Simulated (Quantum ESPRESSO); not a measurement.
# Nd L₃ ELNES/XANES of NdO (Fm-3m) from DFT

Aim: the near-edge shape at the Nd L₃ edge of NdO (Fm-3m), and what the core hole does to it.

Main program and level: Quantum ESPRESSO 7.5; X-ray absorption near-edge structure, plane-wave PAW LDA, one-electron final states by a Lanczos continued fraction, without spin-orbit coupling.

### 1. The structure

It takes space group Fm-3m (No. 225, cubic). Conventional cell: a = 5.052 Å, b = 5.052 Å, c = 5.052 Å, α = 90.00°, β = 90.00°, γ = 90.00°. Nearest to Nd lie 6 O at 2.53 Å. Nearest to O lie 6 Nd at 2.53 Å. Farther neighbours and most contacts between anions are not listed.

Structure file:

```cif
data_structure
_symmetry_space_group_name_H-M 'P 1'
_symmetry_Int_Tables_number 1
_cell_length_a 3.5720
_cell_length_b 3.5720
_cell_length_c 3.5720
_cell_angle_alpha 60.000
_cell_angle_beta 60.000
_cell_angle_gamma 60.000
_cell_volume 32.23
loop_
_atom_site_label
_atom_site_type_symbol
_atom_site_fract_x
_atom_site_fract_y
_atom_site_fract_z
_atom_site_occupancy
Nd1 Nd 0.00000 0.00000 0.00000 1
O2 O 0.50000 0.50000 0.50000 1
```

### 2. Ground state of the crystal

The ground state comes first: it tells whether the system has a gap, which decides how the excited electron is treated.

scf.in

```
&control
   calculation='scf', prefix='x', pseudo_dir='../pp', outdir='tmp', tprnfor=.true.
/
&system
   ibrav=0, nat=2, ntyp=2, nbnd=13
   ecutwfc=47, ecutrho=360
   occupations='smearing', smearing='mv', degauss=0.015
/
&electrons
   conv_thr=2.0e-08, electron_maxstep=120
   mixing_beta=0.5
/
ATOMIC_SPECIES
Nd3 1.0 Nd.lda-spdn-kjpaw.UPF
O 1.0 O.lda-n-kjpaw.UPF
CELL_PARAMETERS angstrom
  0.00000000 2.52581700 2.52581700
  2.52581700 0.00000000 2.52581700
  2.52581700 2.52581700 0.00000000
ATOMIC_POSITIONS crystal
Nd3  0.00000000 0.00000000 0.00000000
O    0.50000000 0.50000000 0.50000000
K_POINTS automatic
9 9 9 0 0 0
```

Nd.lda-spdn-kjpaw.ld1.in

```
&input
   title='Nd', zed=60., rel=1, iswitch=3, dft='PZ',
   config='[Xe] 4f3.0 5d1.0 6s1.5 6p0.5'
/
&inputp
   file_pseudopw='Nd.lda-spdn-kjpaw.UPF', author='',
   lpaw=.true.,
   pseudotype=3,
   lloc=-1,
   rcloc=2.0,
   which_augfun='PSQ',
   rmatch_augfun_nc=.true.,
   nlcc=.true.,
   new_core_ps=.true.,
   rcore=1.1,
   tm=.true.,
   lgipaw_reconstruction=.true., use_paw_as_gipaw=.true.
/
6
5S  1  0  2.00  0.00  1.40  1.70  0.0
6S  2  0  1.50  0.00  1.40  1.70  0.0
5P  2  1  6.00  0.00  1.40  1.90  0.0
6P  3  1  0.50  0.00  1.40  1.90  0.0
5D  3  2  1.00  0.00  1.40  1.80  0.0
5D  3  2  0.00  2.00  1.40  1.80  0.0
```

O.lda-n-kjpaw.ld1.in

```
&input
   title='O', zed=8., rel=1, iswitch=3, dft='PZ',
   config='[He] 2s2 2p4'
/
&inputp
   file_pseudopw='O.lda-n-kjpaw.UPF', author='',
   lpaw=.true.,
   pseudotype=3,
   lloc=-1,
   rcloc=1.1,
   which_augfun='PSQ',
   rmatch_augfun_nc=.true.,
   nlcc=.true.,
   new_core_ps=.true.,
   rcore=0.7,
   tm=.true.,
   lgipaw_reconstruction=.true., use_paw_as_gipaw=.true.
/
4
2S  1  0  2.00  0.00  1.00  1.30  0.0
2S  1  0  0.00  1.00  1.00  1.30  0.0
2P  2  1  4.00  0.00  0.90  1.35  0.0
2P  2  1  0.00  0.05  0.90  1.35  0.0
```

On the command line:

```console
$ OMP_NUM_THREADS=1 mpirun --oversubscribe --bind-to none -np 4 pw.x -nk 4 -in scf.in > scf.out
```

The program printed:

```text
     [... banner and references ...]
using ibrav=0 with symmetry is DISCOURAGED, use correct ibrav instead

     G-vector sticks info
     --------------------

     Using Slab Decomposition

     bravais-lattice index     =            0
     lattice parameter (alat)  =       6.7502  a.u.
     unit-cell volume          =     217.4865 (a.u.)^3
     number of atoms/cell      =            2
     number of atomic types    =            2
     number of electrons       =        17.00
     number of Kohn-Sham states=           13
     kinetic-energy cutoff     =      47.0000  Ry
     charge density cutoff     =     360.0000  Ry
     scf convergence threshold =      2.0E-08
     mixing beta               =       0.5000
     number of iterations used =            8  plain     mixing
     Exchange-correlation= SLA  PZ   NOGX NOGC
                           (   1   1   0   0   0   0   0)

     celldm(1)=   6.750186  celldm(2)=   0.000000  celldm(3)=   0.000000
     celldm(4)=   0.000000  celldm(5)=   0.000000  celldm(6)=   0.000000

     crystal axes: (cart. coord. in units of alat)
               a(1) = (   0.000000   0.707107   0.707107 )
               a(2) = (   0.707107   0.000000   0.707107 )
               a(3) = (   0.707107   0.707107   0.000000 )

     reciprocal axes: (cart. coord. in units 2 pi/alat)
               b(1) = ( -0.707107  0.707107  0.707107 )
               b(2) = (  0.707107 -0.707107  0.707107 )
               b(3) = (  0.707107  0.707107 -0.707107 )

     PseudoPot. #1 for Nd:     Pseudo is Projector augmented-wave + core cor, Zval = 11.0

     ../pp/O.lda-n-kjpaw.UPF
     Pseudo is Projector augmented-wave + core cor, Zval =  6.0
     Shape of augmentation charge: PSQ
     Using radial grid of 1095 points,  4 beta functions with:
                l(1) =   0
                l(2) =   0
                l(3) =   1
                l(4) =   1
     Q(r) pseudized with 0 coefficients

     atomic species   valence    mass     pseudopotential
     Nd3              11.00     1.00000     Nd( 1.00)
     O                 6.00     1.00000     O ( 1.00)

     48 Sym. Ops., with inversion, found

   Cartesian axes

     site n.     atom                  positions (alat units)
         1        Nd3    tau(   1) = (   0.0000000   0.0000000   0.0000000  )
         2        O      tau(   2) = (   0.7071068   0.7071068   0.7071068  )

     number of k points=    35  Marzari-Vanderbilt smearing, width (Ry)=  0.0150
                       cart. coord. in units 2pi/alat
        k(    1) = (   0.0000000   0.0000000   0.0000000), wk =   0.0027435
        k(    2) = (   0.0785674   0.0785674  -0.0785674), wk =   0.0219479
        k(    3) = (   0.1571348   0.1571348  -0.1571348), wk =   0.0219479
        k(    4) = (   0.2357023   0.2357023  -0.2357023), wk =   0.0219479
        k(    5) = (   0.3142697   0.3142697  -0.3142697), wk =   0.0219479
[...]
k(   33) = (  -0.0785674  -0.5499719   0.7071068), wk =   0.0658436
        k(   34) = (  -0.0000000  -0.4714045   0.6285394), wk =   0.0658436
        k(   35) = (  -0.0785674  -0.3928371   0.7071068), wk =   0.0658436

     Dense  grid:    25101 G-vectors     FFT dimensions: (  45,  45,  45)

     Smooth grid:     9409 G-vectors     FFT dimensions: (  30,  30,  30)

     Initial potential from superposition of free atoms

     starting charge      16.9777, renormalised to      17.0000
     Starting wfcs are   17 randomized atomic wfcs
     Checking if some PAW data can be deallocated...

     per-process dynamical memory:    27.6 Mb

     Self-consistent Calculation

     iteration #  1     ecut=    47.00 Ry     beta= 0.50
     Davidson diagonalization with overlap
     ethr =  1.00E-02,  avg # of iterations =  2.0

     total energy              =    -526.29644049 Ry
     estimated scf accuracy    <       0.45969614 Ry

     iteration #  2     ecut=    47.00 Ry     beta= 0.50
[...]
ethr =  3.24E-05,  avg # of iterations =  5.3

     total energy              =    -526.50403736 Ry
     estimated scf accuracy    <       0.00994511 Ry

     iteration #  5     ecut=    47.00 Ry     beta= 0.50
     Davidson diagonalization with overlap
     ethr =  3.24E-05,  avg # of iterations =  2.1

     total energy              =    -526.50434556 Ry
     estimated scf accuracy    <       0.00094134 Ry

[...]
total energy              =    -526.50484709 Ry
[...]
iteration # 12     ecut=    47.00 Ry     beta= 0.50
     Davidson diagonalization with overlap
     ethr =  7.27E-10,  avg # of iterations =  1.0

     total energy              =    -526.50484703 Ry
     estimated scf accuracy    <       0.00000026 Ry

     iteration # 13     ecut=    47.00 Ry     beta= 0.50
     Davidson diagonalization with overlap
     ethr =  7.27E-10,  avg # of iterations =  2.1

     total energy              =    -526.50484705 Ry
     estimated scf accuracy    <       0.00000003 Ry

     iteration # 14     ecut=    47.00 Ry     beta= 0.50
     Davidson diagonalization with overlap
     ethr =  1.79E-10,  avg # of iterations =  2.6

     End of self-consistent calculation

          k = 0.0000 0.0000 0.0000 (  1243 PWs)   bands (ev):

   -23.8485  -4.6667  -4.3211  -4.3211  -4.3211  10.0660  10.0660  10.0660
    14.5290  15.1737  15.1737  15.1737  17.5153

          k = 0.0786 0.0786-0.0786 (  1209 PWs)   bands (ev):

   -23.8250  -5.3816  -4.3361  -4.3361  -3.6745   9.6654   9.8359   9.8359
    15.0871  15.1508  15.4434  15.4434  17.9488

          k = 0.1571 0.1571-0.1571 (  1197 PWs)   bands (ev):

   -23.7648  -6.1902  -4.3737  -4.3737  -3.0395   8.8649   9.3304   9.3304
    15.1403  16.1975  16.1975  16.5636  19.0288

          k = 0.2357 0.2357-0.2357 (  1176 PWs)   bands (ev):

   -23.6951  -6.8237  -4.4155  -4.4155  -2.6040   8.1388   8.8473   8.8473
    15.5432  17.2353  17.2353  18.1135  20.3622

          k = 0.3143 0.3143-0.3143 (  1182 PWs)   bands (ev):

   -23.6488  -7.1714  -4.4423  -4.4423  -2.3856   7.7244   8.5684   8.5684
    16.0205  18.0788  18.0788  19.0898  21.5873

          k = 0.1571 0.0000-0.0000 (  1199 PWs)   bands (ev):

[...]
k =-0.2357-0.3928 0.3928 (  1187 PWs)   bands (ev):

[...]
k =-0.1571-0.3143 0.3143 (  1181 PWs)   bands (ev):

[...]
k =-0.0786-0.2357 0.2357 (  1192 PWs)   bands (ev):

[...]
k =-0.0000-0.1571 0.1571 (  1183 PWs)   bands (ev):

[...]
k =-0.1571-0.4714 0.4714 (  1176 PWs)   bands (ev):

[...]
k = 0.3143 0.1571-0.0000 (  1179 PWs)   bands (ev):

[...]
k = 0.3928 0.2357-0.0786 (  1181 PWs)   bands (ev):

[...]
k = 0.4714 0.1571-0.0000 (  1185 PWs)   bands (ev):

[...]
k =-0.0786-0.5500 0.7071 (  1185 PWs)   bands (ev):

   -23.5874  -5.9727  -5.2816  -4.9661  -3.7972   9.4942   9.9206  10.0042
    12.9501  17.8406  18.4219  20.1166  20.4992

          k =-0.0000-0.4714 0.6285 (  1179 PWs)   bands (ev):

   -23.5813  -6.0450  -5.5115  -4.9633  -3.4293   8.9963   9.7805  10.0069
    13.8696  17.0699  18.2568  20.3409  20.7627

          k =-0.0786-0.3928 0.7071 (  1182 PWs)   bands (ev):

   -23.5836  -6.1944  -5.2298  -5.2055  -3.2136   8.7059   9.7887   9.9129
    14.7591  15.9493  18.3115  20.4266  21.0834

     the Fermi energy is    14.7226 ev

!    total energy              =    -526.50484704 Ry
     total all-electron energy =    -19384.360273 Ry
     estimated scf accuracy    <       0.00000001 Ry
     smearing contrib. (-TS)   =      -0.00026429 Ry
     internal energy E=F+TS    =    -526.50458275 Ry

     The total energy is F=E-TS. E is the sum of the following terms:
     one-electron contribution =      -3.61959014 Ry
     hartree contribution      =      13.97709045 Ry
     xc contribution           =     -75.81379672 Ry
     ewald contribution        =     -90.47240341 Ry
     one-center paw contrib.   =    -370.57588294 Ry

     convergence has been achieved in  14 iterations

     Forces acting on atoms (cartesian axes, Ry/au):

     atom    1 type  1   force =     0.00000000    0.00000000   -0.00000000
     atom    2 type  2   force =     0.00000000   -0.00000000   -0.00000000

     Total force =     0.000000     Total SCF correction =     0.000000

     XML data file, charge density, pseudopotentials, collected wavefunctions

=------------------------------------------------------------------------------=
   JOB DONE.
=------------------------------------------------------------------------------=
```

Elapsed: 4.5 s, on 4 MPI ranks of Arm Neoverse V2, shared host; peak memory 0.08 GiB.

Absorbing atoms carry a label of their own (element plus a letter or digit), as the spectrum program needs them as separate species.

The mesh shows no gap, so the system is treated as a metal and the core electron is put at the Fermi level (neutral cell).

### 3. Spectrum without a core hole, Nd atom 1

This cheap baseline ignores the attraction of the hole: it shows the absorber's empty states as they are in the ground state.

The absorber has 6 O at 2.53 Å (octahedral, site symmetry m-3m).

xspectra.in

```
&input_xspectra
   calculation='xanes_dipole', edge='L3'
   prefix='x', outdir='tmp', xiabs=1, xe0=14.7226
   xonly_plot=.false., x_save_file='xanes.sav'
   xniter=3000, xcheck_conv=20, xerror=0.005
   xcoordcrys=.false., xepsilon(1)=1, xepsilon(2)=0, xepsilon(3)=0
/
&plot
   xnepoint=501, xemin=-10, xemax=70, terminator=.true., cut_occ_states=.true.
   xgamma=0.4
/
&pseudos
   filecore='../Nd.wfc'
/
&cut_occ
   cut_desmooth=0.1, cut_stepl=0.05, cut_stepu=0.05, cut_ierror=1e-5
/
8 8 8 0 0 0
```

On the command line:

```console
$ OMP_NUM_THREADS=1 mpirun --oversubscribe --bind-to none -np 4 xspectra.x -nk 4 -in xspectra.in > xspectra.out
```

The program printed:

```text
     [... banner and references ...]
Reading input_file

     calculation: xanes_dipole

     xepsilon  [cartesian coordinates]:   1.000000   0.000000   0.000000

     xonly_plot: FALSE
        => complete calculation: Lanczos + spectrum plot

     filecore (core-wavefunction file): ../Nd.wfc

     main plot parameters:
        cut_occ_states: TRUE
        gamma_mode:  constant
        -> using xgamma [eV]:  0.40
        xemin [eV]: -10.00
        xemax [eV]:  70.00
        xnepoint:  501
        xe0 [eV]:  14.722600 (energy zero read in input file)

[...]
Results of STEP 1 successfully written in x_save_file
     x_save_file name:
     ->  xanes.sav
     x_save_file version:  2

     ... End STEP 1 ...

     ... Begin STEP 2 ...

     The spectrum is calculated using the following parameters:
        xe0 [eV]:   14.7226
        the occupied states are elimintate from the spectrum
        xemin [eV]: -10.00
        xemax [eV]:  70.00
        xnepoint:  501
        constant broadening parameter [eV]:    0.400
        Core level energy [eV]:  -6208.
         (from electron binding energy of neutral atoms in X-ray data booklet)

     Cross-section successfully written in xanes.dat

     ... End STEP 2 ...

                                END JOB XSpectra
```

Run time: 69 s. Hardware: 4 MPI ranks; peak memory 0.1 GiB; 4.6 min of CPU time.

The core hole lives too briefly for so narrow a line (tabulated full width 3.6 eV). The run keeps xgamma small, and the tables are broadened afterwards: Lorentzian half width 1.82 eV (not a setting of the program: the run's 0.4 eV curve was folded afterwards with a further Lorentzian).

The Nd L₃ spectrum, Nd atom 1, no core hole (energy from the energy zero of the input (xe0, at the border of filled and empty states); intensity scaled to a mean of 1 over the first 20 eV; folded afterwards to Lorentzian half width 1.82 eV; the points at xe0, where the cut of filled states can leave a spike, are interpolated):

| E (eV) | intensity |
| --- | --- |
| -2.0 | 0.31 |
| -1.0 | 0.45 |
| 0.0 | 0.67 |
| 1.0 | 0.95 |
| 2.0 | 1.25 |
| 3.0 | 1.54 |
| 4.0 | 1.74 |
| 5.0 | 1.74 |
| 6.0 | 1.60 |
| 7.0 | 1.34 |
| 8.0 | 1.06 |
| 9.0 | 0.87 |
| 10.0 | 0.79 |
| 11.0 | 0.76 |
| 12.0 | 0.76 |
| 13.0 | 0.72 |
| 14.0 | 0.68 |
| 15.0 | 0.68 |
| 16.0 | 0.72 |
| 17.0 | 0.72 |
| 18.0 | 0.70 |
| 19.0 | 0.68 |
| 20.0 | 0.70 |
| 21.0 | 0.72 |
| 22.0 | 0.70 |
| 23.0 | 0.67 |
| 24.0 | 0.64 |
| 25.0 | 0.65 |
| 26.0 | 0.68 |
| 27.0 | 0.70 |
| 28.0 | 0.74 |
| 29.0 | 0.81 |
| 30.0 | 0.90 |
| 31.0 | 0.96 |
| 32.0 | 0.97 |

Main maxima below 30 eV (height): 4.6 eV (1.76), 16.7 eV (0.73) and 21.0 eV (0.72). At an L edge the dipole rule selects empty d (and weakly s) states on the absorber, and the strong line at the onset measures the empty part of its d band.

### 4. Reference energy of the supercell

The photon energy needs a difference of total energies, so the cell and mesh of the coming hole run are first run without a hole.

scf.in

```
&control
   calculation='scf', prefix='x', pseudo_dir='../pp', outdir='tmp', tprnfor=.true.
/
&system
   ibrav=0, nat=12, ntyp=2, nbnd=63
   ecutwfc=47, ecutrho=360
   occupations='smearing', smearing='mv', degauss=0.015
/
&electrons
   conv_thr=1.2e-07, electron_maxstep=120
   mixing_beta=0.5
/
ATOMIC_SPECIES
Nd 1.0 Nd.lda-spdn-kjpaw.UPF
O 1.0 O.lda-n-kjpaw.UPF
CELL_PARAMETERS angstrom
  2.52581700 5.05163400 2.52581700
  5.05163400 -2.52581700 -2.52581700
  -2.52581700 5.05163400 -2.52581700
ATOMIC_POSITIONS crystal
Nd   0.00000000 0.00000000 0.00000000
Nd   0.50000000 0.33333333 0.16666667
Nd   0.00000000 0.66666667 0.33333333
Nd   0.00000000 0.33333333 0.66666667
Nd   0.50000000 0.66666667 0.83333333
Nd   0.50000000 0.00000000 0.50000000
O    0.75000000 0.00000000 0.75000000
O    0.25000000 0.33333333 0.91666667
O    0.75000000 0.66666667 0.08333333
O    0.75000000 0.33333333 0.41666667
O    0.25000000 0.66666667 0.58333333
O    0.25000000 0.00000000 0.25000000
K_POINTS automatic
5 5 5 0 0 0
```

On the command line:

```console
$ OMP_NUM_THREADS=1 mpirun --oversubscribe --bind-to none -np 4 pw.x -nk 4 -in scf.in > scf.out
```

The program printed:

```text
     [... banner and references ...]
[banner, memory and clock lines left out]
Found identity + (  0.5000  0.3333  0.1667) symmetry
     This is a supercell, fractional translations are disabled
     using ibrav=0 with symmetry is DISCOURAGED, use correct ibrav instead

     G-vector sticks info

     bravais-lattice index     =            0
     lattice parameter (alat)  =      11.6917  a.u.
     unit-cell volume          =    1304.9188 (a.u.)^3
[...]
atom    3 type  1   force =     0.00000531   -0.00000000   -0.00000531
[...]
atom   11 type  2   force =    -0.00000292    0.00000168    0.00000177
     atom   12 type  2   force =    -0.00000014   -0.00000249   -0.00000014

     Total force =     0.000016     Total SCF correction =     0.000161
     SCF correction compared to forces is large: reduce conv_thr to get better values

     XML data file, charge density, pseudopotentials, collected wavefunctions
[key lines of the parts left out:]
!    total energy              =   -3159.02774153 Ry
the Fermi energy is    14.6514 ev
convergence has been achieved in  13 iterations
```

Run time: 2.6 min. Hardware: 4 MPI ranks; peak memory 0.34 GiB; 10 min of CPU time.

Reference energy: -1582425.925 eV with the cores included.

[end of part 1 of 4]

[Banner, clock and machine lines of the logs are left out without a mark of their own.]

[Logs are printed without paths, hosts, clocks, repeated set-up lines and the standing remarks that a program may print on its own settings, such as how far it seeks lower states.]

[Hosts, paths, dates, database ids (printed as entryN), source tags and the programs' standing remarks are cut or masked in the printed files.]

[Lists of maxima count a maximum above −3 eV only where it reaches 4 % of the highest in the window and stands out from its surroundings by 2 % of it (1.5 % where it reaches 55 %); shoulders and weaker maxima are passed over, and of the rest the first, up to two pre-edge ones and the few strongest are named.]
